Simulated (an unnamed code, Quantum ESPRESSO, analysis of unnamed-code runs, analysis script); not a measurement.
AlBO3 (R-3c):H_i, transition levels from a 80-atom cell (Quantum ESPRESSO). The cell holds 81 atoms: 16 Al, 16 B, 48 O and 1 H. Cell: a = 10.516 Å, b = 10.516 Å, c = 10.516 Å, α = 50.4°, β = 50.4°, γ = 50.4°. It derives from AlBO3 (space group R-3c). Nearest the centre at fractional (0.625, 0.360, 0.390): O45 at 1.00 Å, H81 at 1.57 Å, Al71 at 1.77 Å, Al42 at 1.77 Å, O50 at 1.79 Å, O16 at 1.89 Å, B53 at 2.17 Å, O57 at 2.24 Å. The cell carries charge +1. The calculation used Quantum ESPRESSO plane-wave DFT, PBEsol, GBRV 1.5 PBEsol potentials; relaxation of all atoms of a defect supercell at fixed charge in a uniform background (and 2 further levels or steps) in Quantum ESPRESSO 7.5 and analysis script, with k points one point (1/4, 1/4, 1/4), cutoff 544.228 eV, 196 bands, valence O: 6.0, B: 3.0, Al: 3.0, H: 1.0 e, potential kinds O: us, B: us, Al: us, H: us, twin task dl-28e2940c3a5c3223, cell from the host's, relaxed in a run of its own in one of its runs. The gap of the host is 5.81 eV. The level (plus 1/minus 1) is 3.43 eV above the valence top and the formation energy at charge plus 1, Fermi level at the valence top, the exchanged atoms from their elements is -1.18 eV. The formation energy at charge 0, Fermi level at the valence top, the exchanged atoms from their elements is 3.07 eV and the formation energy at charge minus 1, Fermi level at the valence top, the exchanged atoms from their elements is 5.68 eV. It took 3 runs, 19 min in all on 4 MPI ranks of Arm Neoverse V1, shared host (the runs of this entry). With Quantum ESPRESSO, H_i has (+1/−1) at 3.43 eV above the valence top, in a gap of 5.81 eV (charges −1 to +1 were run). The largest correction, 0.252 eV at charge +1, is 0.279 eV from the point charge and -0.027 eV from the shift. The cell carries charge +1 in a uniform background. The program's warnings: negative rho. What this leaves open: one k-point off the zone centre stands for the whole zone; periodic copies of the defect are only 9.0 Å apart; PBEsol makes the gap too small and tends to spread out bound carriers.

[Hosts, paths, dates, database ids (printed as entryN), source tags and the programs' standing remarks are cut or masked in the printed files.]
